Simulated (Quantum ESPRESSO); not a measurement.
# NaHO: deformation potentials from strained cells, part 2 of 3

Wanted: volume and shear deformation potentials of NaHO, with elastic constants from the same runs. The cell was relaxed beforehand at this level; its volume lies 5.7 % under that of the starting entry.

Quantum ESPRESSO 7.5; DFT PBEsol, scalar-relativistic, plane waves, GBRV ultrasoft pseudopotentials.

So far. Step 2 (Ground state): At this level the gap is 3.36 eV on the k-mesh of the self-consistent run, which can miss the band edges. Step 3 (Curvature at the band edges): The refined gap is 3.357 eV, within a few meV of the value on the ground-state mesh.

**8. Ground state of the strained cell: along x, +1 %**

A stretch along x gives the potentials and stresses for that axis.

The cell differs from the one that the last finished run ended in (a 3.250 → 3.294 Å, b 3.250 → 3.294 Å, c 3.250 → 3.283 Å, γ 69.8 → 70.3°).

Input file relax.in:

```
&CONTROL
  calculation   = 'relax'
  prefix        = 'x'
  outdir        = './tmp'
  pseudo_dir    = './pseudo'
  tprnfor       = .true.
  tstress       = .true.
  forc_conv_thr = 1.5d-04
  etot_conv_thr = 1.0d-06
  nstep         = 40
/
&SYSTEM
  ibrav       = 0
  nat         = 3
  ntyp        = 3
  ecutwfc     = 45.0
  ecutrho     = 270.0
  occupations = 'fixed'
  nbnd        = 10
/
&ELECTRONS
  conv_thr         = 1.0d-10
  mixing_beta      = 0.7
  electron_maxstep = 100
/
&IONS
/
ATOMIC_SPECIES
 Na     22.9898  Na.upf
 H       1.0080  H.upf
 O      15.9990  O.upf
CELL_PARAMETERS angstrom
     1.897371579    1.084601972    2.464247076
    -1.897371579    1.084601972    2.464247076
     0.000000000   -2.169203944    2.464247076
ATOMIC_POSITIONS crystal
 Na     0.017085973   0.017085973   0.017085973
 H      0.614552942   0.614552942   0.614552942
 O      0.481566085   0.481566085   0.481566085
K_POINTS automatic
 6 6 6 0 0 0
```

Started as:

```bash
$ OMP_NUM_THREADS=1 mpirun -n 4 pw.x -nk 4 -in relax.in > relax.out
```

The program printed:

```text
[banner, memory and clock lines left out]
Program PWSCF v.7.5

     Message from routine setup:
     using ibrav=0 with symmetry is DISCOURAGED, use correct ibrav instead

     G-vector sticks info

     bravais-lattice index     =            0
     lattice parameter (alat)  =       6.2243  a.u.
     unit-cell volume          =     205.3312 (a.u.)^3
     number of atoms/cell      =            3
     number of atomic types    =            3
     number of electrons       =        16.00
[...]
bfgs converged in  16 scf cycles and  15 bfgs steps
     (criteria: energy <  1.0E-06 Ry, force <  1.5E-04 Ry/Bohr)

     End of BFGS Geometry Optimization

     Final energy             =    -128.6785953457 Ry

     File ./tmp/x.bfgs deleted, as requested
Begin final coordinates

ATOMIC_POSITIONS (crystal)
[...]
H                0.6117390341        0.6117390341        0.6180856488
O                0.4831078268        0.4831078268        0.4765020237
End final coordinates

     XML data file, charge density, pseudopotentials, collected wavefunctions
[key lines of the parts left out:]
!    total energy              =    -128.67859535 Ry
convergence has been achieved in   6 iterations
```

Wall time 32 s (4 MPI ranks of Arm Neoverse V2, shared host); peak memory 0.12 GiB; 2.1 min of CPU time.

The steps of the relaxation:

```
step  energy less that of the first step (eV)  largest force (eV/Å)
   1                                   0.0000                0.0313
   2                                   0.0000                0.0332
   3                                  -0.0001                0.0352
   4                                  -0.0001                0.0348
   5                                  -0.0002                0.0321
   6                                  -0.0003                0.0269
   7                                  -0.0004                0.0191
   8                                  -0.0004                0.0101
   9                                  -0.0005                0.0062
  10                                  -0.0005                0.0058
  11                                  -0.0005                0.0066
  12                                  -0.0005                0.0092
  13                                  -0.0005                0.0110
  14                                  -0.0005                0.0105
  15                                  -0.0005                0.0073
  16                                  -0.0005                0.0039
```

The atoms that moved most (Å):

```
atom     dx      dy      dz  length
  O3  0.000   0.014  -0.005   0.015
  H2  0.000  -0.014  -0.005   0.015
 Na1  0.000  -0.001   0.010   0.010
```

The relaxed structure:

```
Na H O
1.0
     1.89737    1.08460    2.46425
    -1.89737    1.08460    2.46425
     0.00000   -2.16920    2.46425
Na H O
1 1 1
Cartesian
  0.0000 -0.0006 0.1364
  0.0000 -0.0138 4.5381
  0.0000 0.0143 3.5552
```

From the first step to the last the energy fell by 0.000 eV, and the largest move was 0.015 Å (O3).

**9. Strained cell: along x, +1 %**

Input file bands.in:

```
&CONTROL
  verbosity = 'high'
  calculation   = 'bands'
  prefix        = 'x'
  outdir        = './tmp'
  pseudo_dir    = './pseudo'
/
&SYSTEM
  nbnd = 15
  ibrav       = 0
  nat         = 3
  ntyp        = 3
  ecutwfc     = 45.0
  ecutrho     = 270.0
  occupations = 'fixed'
/
&ELECTRONS
  diago_full_acc = .true.
  diago_thr_init = 1.0d-9
  conv_thr         = 1.0d-10
  mixing_beta      = 0.7
  electron_maxstep = 100
/
ATOMIC_SPECIES
 Na     22.9898  Na.upf
 H       1.0080  H.upf
 O      15.9990  O.upf
CELL_PARAMETERS angstrom
     1.897371579    1.084601972    2.464247076
    -1.897371579    1.084601972    2.464247076
     0.000000000   -2.169203944    2.464247076
ATOMIC_POSITIONS crystal
 Na     0.018358139   0.018358139   0.018617328
 H      0.611739034   0.611739034   0.618085649
 O      0.483107827   0.483107827   0.476502024
K_POINTS crystal
 2
   0.000000000  0.000000000  0.000000000 1
   0.000000000  0.000000000  0.000000000 1
```

Started as:

```bash
$ OMP_NUM_THREADS=1 mpirun -n 4 pw.x -nk 4 -in bands.in > bands.out
```

The program printed:

```text
[banner, memory and clock lines left out]
Program PWSCF v.7.5

     Atomic positions and unit cell read from directory:
     ./tmp/x.save/

     Message from routine setup:
     using ibrav=0 with symmetry is DISCOURAGED, use correct ibrav instead

     Message from routine divide_et_impera:
     suboptimal parallelization: some nodes have no k-points

     G-vector sticks info

     bravais-lattice index     =            0
     lattice parameter (alat)  =       6.2243  a.u.
     unit-cell volume          =     205.3312 (a.u.)^3
     number of atoms/cell      =            3
[...]
Band Structure Calculation
     Davidson diagonalization with overlap

     Computing kpt #:     1  of     1 on this pool

     ethr =  1.00E-09,  avg # of iterations = 21.0

     End of band structure calculation

          k = 0.0000 0.0000 0.0000 (  1067 PWs)   bands (ev):

   -46.9925 -19.0627 -19.0602 -19.0487 -15.2269  -1.3920   1.8334   1.8473
     5.1594  14.8928  14.9370  15.4457  19.4053  20.3117  20.5030

          k = 0.0000 0.0000 0.0000 (  1067 PWs)   bands (ev):

   -46.9925 -19.0627 -19.0602 -19.0487 -15.2269  -1.3920   1.8334   1.8473
     5.1594  14.8928  14.9370  15.4457  19.4053  20.3117  20.5030

     XML data file, pseudopotentials, collected wavefunctions
```

Run time: 1 s. Hardware: 4 MPI ranks; peak memory 0.12 GiB; 3.7 s of CPU time.

From the highest filled level of the list; bands 1 to 8 are filled. Levels at the listed points:

```
k1  k2  k3  band 6 (eV)  band 7 (eV)  band 8 (eV)  band 9 (eV)  band 10 (eV)  band 11 (eV)
 0   0   0       -3.239      -0.0139            0        3.312         13.05         13.09
 0   0   0       -3.239      -0.0139            0        3.312         13.05         13.09
```

**10. Ground state of the strained cell: along x, -1 %**

The opposite sign, so that central differences cancel the even orders.

The cell differs from the one that the last finished run ended in (a 3.294 → 3.272 Å, b 3.294 → 3.272 Å, γ 70.3 → 69.3°).

relax.in, as its differences from that of step 8:

```diff
@@ -32,4 +32,4 @@
 CELL_PARAMETERS angstrom
-     1.897371579    1.084601972    2.464247076
-    -1.897371579    1.084601972    2.464247076
+     1.859799864    1.084601972    2.464247076
+    -1.859799864    1.084601972    2.464247076
      0.000000000   -2.169203944    2.464247076
```

Started as:

```bash
$ OMP_NUM_THREADS=1 mpirun -n 4 pw.x -nk 4 -in relax.in > relax.out
```

The program printed:

```text
[banner, memory and clock lines left out]
Program PWSCF v.7.5

     Message from routine setup:
     using ibrav=0 with symmetry is DISCOURAGED, use correct ibrav instead

     G-vector sticks info

     bravais-lattice index     =            0
     lattice parameter (alat)  =       6.1837  a.u.
     unit-cell volume          =     201.2652 (a.u.)^3
     number of atoms/cell      =            3
     number of atomic types    =            3
     number of electrons       =        16.00
[...]
bfgs converged in  11 scf cycles and  10 bfgs steps
     (criteria: energy <  1.0E-06 Ry, force <  1.5E-04 Ry/Bohr)

     End of BFGS Geometry Optimization

     Final energy             =    -128.6785540201 Ry

     File ./tmp/x.bfgs deleted, as requested
Begin final coordinates

ATOMIC_POSITIONS (crystal)
[...]
H                0.6172253428        0.6172253428        0.6105083055
O                0.4799856257        0.4799856257        0.4862651277
End final coordinates

     XML data file, charge density, pseudopotentials, collected wavefunctions
[key lines of the parts left out:]
!    total energy              =    -128.67855402 Ry
convergence has been achieved in   5 iterations
```

Wall time 22 s (4 MPI ranks); peak memory 0.12 GiB; 87 s of CPU time.

Step by step:

```
step  energy less that of the first step (eV)  largest force (eV/Å)
   1                                   0.0000                0.0334
   2                                   0.0000                0.0348
   3                                  -0.0001                0.0371
   4                                  -0.0001                0.0364
   5                                  -0.0002                0.0327
   6                                  -0.0003                0.0251
   7                                  -0.0004                0.0121
   8                                  -0.0005                0.0067
   9                                  -0.0005                0.0049
  10                                  -0.0005                0.0046
  11                                  -0.0005                0.0043
```

The atoms that moved most (Å):

```
atom     dx      dy      dz  length
  H2  0.000   0.015   0.003   0.015
  O3  0.000  -0.014   0.004   0.014
 Na1  0.000  -0.001  -0.007   0.007
```

The relaxed structure:

```xyz
3
Lattice="1.8598 1.0846 2.4642 -1.8598 1.0846 2.4642 0.0000 -2.1692 2.4642" Properties=species:S:1:pos:R:3 pbc="T T T"
Na    0.0000   -0.0009    0.1193
H     0.0000    0.0146    4.5464
O     0.0000   -0.0136    3.5639
```

First to last step the energy falls by 0.000 eV; the largest move, 0.015 Å, is that of H2.

**11. Strained cell: along x, -1 %**

bands.in, as its differences from that of step 9:

```diff
@@ -28,9 +28,9 @@
 CELL_PARAMETERS angstrom
-     1.897371579    1.084601972    2.464247076
-    -1.897371579    1.084601972    2.464247076
+     1.859799864    1.084601972    2.464247076
+    -1.859799864    1.084601972    2.464247076
      0.000000000   -2.169203944    2.464247076
 ATOMIC_POSITIONS crystal
- Na     0.018358139   0.018358139   0.018617328
- H      0.611739034   0.611739034   0.618085649
- O      0.483107827   0.483107827   0.476502024
+ Na     0.015994031   0.015994031   0.016431567
+ H      0.617225343   0.617225343   0.610508306
+ O      0.479985626   0.479985626   0.486265128
 K_POINTS crystal
```

Started as:

```bash
$ OMP_NUM_THREADS=1 mpirun -n 4 pw.x -nk 4 -in bands.in > bands.out
```

The program printed:

```text
[banner, memory and clock lines left out]
Program PWSCF v.7.5

     Atomic positions and unit cell read from directory:
     ./tmp/x.save/

     Message from routine setup:
     using ibrav=0 with symmetry is DISCOURAGED, use correct ibrav instead

     Message from routine divide_et_impera:
     suboptimal parallelization: some nodes have no k-points

     G-vector sticks info

     bravais-lattice index     =            0
     lattice parameter (alat)  =       6.1837  a.u.
     unit-cell volume          =     201.2652 (a.u.)^3
     number of atoms/cell      =            3
[...]
Band Structure Calculation
     Davidson diagonalization with overlap

     Computing kpt #:     1  of     1 on this pool

     ethr =  1.00E-09,  avg # of iterations = 20.0

     End of band structure calculation

          k = 0.0000 0.0000 0.0000 (  1035 PWs)   bands (ev):

   -46.8093 -18.8822 -18.8787 -18.8602 -15.1357  -1.2566   1.9715   1.9872
     5.3758  15.1037  15.2460  15.5965  19.6598  20.6721  20.8614

          k = 0.0000 0.0000 0.0000 (  1035 PWs)   bands (ev):

   -46.8093 -18.8822 -18.8787 -18.8602 -15.1357  -1.2566   1.9715   1.9872
     5.3758  15.1037  15.2460  15.5965  19.6598  20.6721  20.8614

     XML data file, pseudopotentials, collected wavefunctions
```

The job ended after 0.98 s (4 MPI ranks; peak memory 0.12 GiB; 3.6 s of CPU time).

From the highest filled level of the list; bands 1 to 8 are filled. Levels at the listed points:

```
k1  k2  k3  band 6 (eV)  band 7 (eV)  band 8 (eV)  band 9 (eV)  band 10 (eV)  band 11 (eV)
 0   0   0       -3.244      -0.0156            0        3.389         13.12         13.26
 0   0   0       -3.244      -0.0156            0        3.389         13.12         13.26
```

**12. Ground state of the strained cell: along z, +1 %**

A stretch along z gives the potentials and stresses for that axis.

The cell differs from the one that the last finished run ended in (a 3.272 → 3.302 Å, b 3.272 → 3.302 Å, c 3.283 → 3.302 Å, α 69.7 → 69.4°, β 69.7 → 69.4°).

relax.in, as its differences from that of step 10:

```diff
@@ -32,5 +32,5 @@
 CELL_PARAMETERS angstrom
-     1.859799864    1.084601972    2.464247076
-    -1.859799864    1.084601972    2.464247076
-     0.000000000   -2.169203944    2.464247076
+     1.878585722    1.084601972    2.488889547
+    -1.878585722    1.084601972    2.488889547
+     0.000000000   -2.169203944    2.488889547
 ATOMIC_POSITIONS crystal
```

Started as:

```bash
$ OMP_NUM_THREADS=1 mpirun -n 4 pw.x -nk 4 -in relax.in > relax.out
```

The program printed:

```text
[banner, memory and clock lines left out]
Program PWSCF v.7.5

     Message from routine setup:
     using ibrav=0 with symmetry is DISCOURAGED, use correct ibrav instead

     G-vector sticks info

     bravais-lattice index     =            0
     lattice parameter (alat)  =       6.2390  a.u.
     unit-cell volume          =     205.3312 (a.u.)^3
     number of atoms/cell      =            3
     number of atomic types    =            3
     number of electrons       =        16.00
[...]
bfgs converged in  13 scf cycles and  12 bfgs steps
     (criteria: energy <  1.0E-06 Ry, force <  1.5E-04 Ry/Bohr)

     End of BFGS Geometry Optimization

     Final energy             =    -128.6785878877 Ry

     File ./tmp/x.bfgs deleted, as requested
Begin final coordinates

ATOMIC_POSITIONS (crystal)
[...]
H                0.6133779223        0.6133779223        0.6133779223
O                0.4817115192        0.4817115192        0.4817115192
End final coordinates

     XML data file, charge density, pseudopotentials, collected wavefunctions
[key lines of the parts left out:]
!    total energy              =    -128.67858789 Ry
convergence has been achieved in   5 iterations
```

Elapsed: 15 s, on 4 MPI ranks; peak memory 0.12 GiB.

The relaxation ends 0.8 meV an atom lower, with a largest force of 0.0012 eV/Å.

**13. Strained cell: along z, +1 %**

bands.in, as its differences from that of step 11:

```diff
@@ -28,9 +28,9 @@
 CELL_PARAMETERS angstrom
-     1.859799864    1.084601972    2.464247076
-    -1.859799864    1.084601972    2.464247076
-     0.000000000   -2.169203944    2.464247076
+     1.878585722    1.084601972    2.488889547
+    -1.878585722    1.084601972    2.488889547
+     0.000000000   -2.169203944    2.488889547
 ATOMIC_POSITIONS crystal
- Na     0.015994031   0.015994031   0.016431567
- H      0.617225343   0.617225343   0.610508306
- O      0.479985626   0.479985626   0.486265128
+ Na     0.018115558   0.018115558   0.018115558
+ H      0.613377922   0.613377922   0.613377922
+ O      0.481711519   0.481711519   0.481711519
 K_POINTS crystal
```

Started as:

```bash
$ OMP_NUM_THREADS=1 mpirun -n 4 pw.x -nk 4 -in bands.in > bands.out
```

The program printed:

```text
[banner, memory and clock lines left out]
Program PWSCF v.7.5

     Atomic positions and unit cell read from directory:
     ./tmp/x.save/

     Message from routine setup:
     using ibrav=0 with symmetry is DISCOURAGED, use correct ibrav instead

     Message from routine divide_et_impera:
     suboptimal parallelization: some nodes have no k-points

     G-vector sticks info

     bravais-lattice index     =            0
     lattice parameter (alat)  =       6.2390  a.u.
     unit-cell volume          =     205.3312 (a.u.)^3
     number of atoms/cell      =            3
[...]
Band Structure Calculation
     Davidson diagonalization with overlap

     Computing kpt #:     1  of     1 on this pool

     ethr =  1.00E-09,  avg # of iterations = 22.0

     End of band structure calculation

          k = 0.0000 0.0000 0.0000 (  1049 PWs)   bands (ev):

   -46.9842 -19.0553 -19.0553 -19.0389 -15.2369  -1.4144   1.8346   1.8346
     5.1644  15.0105  15.0105  15.2708  19.3365  20.3915  20.3915

          k = 0.0000 0.0000 0.0000 (  1049 PWs)   bands (ev):

   -46.9842 -19.0553 -19.0553 -19.0389 -15.2369  -1.4144   1.8346   1.8346
     5.1644  15.0105  15.0105  15.2708  19.3365  20.3915  20.3915

     XML data file, pseudopotentials, collected wavefunctions
```

Wall time 0.99 s (4 MPI ranks); peak memory 0.12 GiB; 3.6 s of CPU time.

From the highest filled level of the list; bands 1 to 8 are filled. Levels at the listed points:

```
k1  k2  k3  band 6 (eV)  band 7 (eV)  band 8 (eV)  band 9 (eV)  band 10 (eV)  band 11 (eV)
 0   0   0       -3.249            0            0         3.33         13.18         13.18
 0   0   0       -3.249            0            0         3.33         13.18         13.18
```

**14. Ground state of the strained cell: along z, -1 %**

The same strain reversed: the difference of the two runs gives the linear term.

The cell differs from the one that the last finished run ended in (a 3.302 → 3.265 Å, b 3.302 → 3.265 Å, c 3.302 → 3.265 Å, α 69.4 → 70.3°, β 69.4 → 70.3°, γ 69.4 → 70.3°).

relax.in, as its differences from that of step 12:

```diff
@@ -32,5 +32,5 @@
 CELL_PARAMETERS angstrom
-     1.878585722    1.084601972    2.488889547
-    -1.878585722    1.084601972    2.488889547
-     0.000000000   -2.169203944    2.488889547
+     1.878585722    1.084601972    2.439604605
+    -1.878585722    1.084601972    2.439604605
+     0.000000000   -2.169203944    2.439604605
 ATOMIC_POSITIONS crystal
```

Started as:

```bash
$ OMP_NUM_THREADS=1 mpirun -n 4 pw.x -nk 4 -in relax.in > relax.out
```

The program printed:

```text
[banner, memory and clock lines left out]
Program PWSCF v.7.5

     Message from routine setup:
     using ibrav=0 with symmetry is DISCOURAGED, use correct ibrav instead

     G-vector sticks info

     bravais-lattice index     =            0
     lattice parameter (alat)  =       6.1691  a.u.
     unit-cell volume          =     201.2652 (a.u.)^3
     number of atoms/cell      =            3
     number of atomic types    =            3
     number of electrons       =        16.00
[...]
bfgs converged in  13 scf cycles and  11 bfgs steps
     (criteria: energy <  1.0E-06 Ry, force <  1.5E-04 Ry/Bohr)

     End of BFGS Geometry Optimization

     Final energy             =    -128.6785457786 Ry

     File ./tmp/x.bfgs deleted, as requested
Begin final coordinates

ATOMIC_POSITIONS (crystal)
[...]
H                0.6157018167        0.6157018167        0.6157018167
O                0.4813751084        0.4813751084        0.4813751084
End final coordinates

     XML data file, charge density, pseudopotentials, collected wavefunctions
[key lines of the parts left out:]
!    total energy              =    -128.67854578 Ry
convergence has been achieved in   5 iterations
```

Wall time 14 s (4 MPI ranks); peak memory 0.12 GiB; 57 s of CPU time.

The relaxation ends 0.8 meV an atom lower, with a largest force of 0.0032 eV/Å.

(Continued in part 3 of 3.)

[Launcher and loader lines and one remark on files are left out of these logs.]

[Logs are printed without paths, hosts, clocks, repeated set-up lines and the standing remarks that a program may print on its own settings, such as how far it seeks lower states.]

[Hosts, paths, dates, database ids (printed as entryN), source tags and the programs' standing remarks are cut or masked in the printed files.]
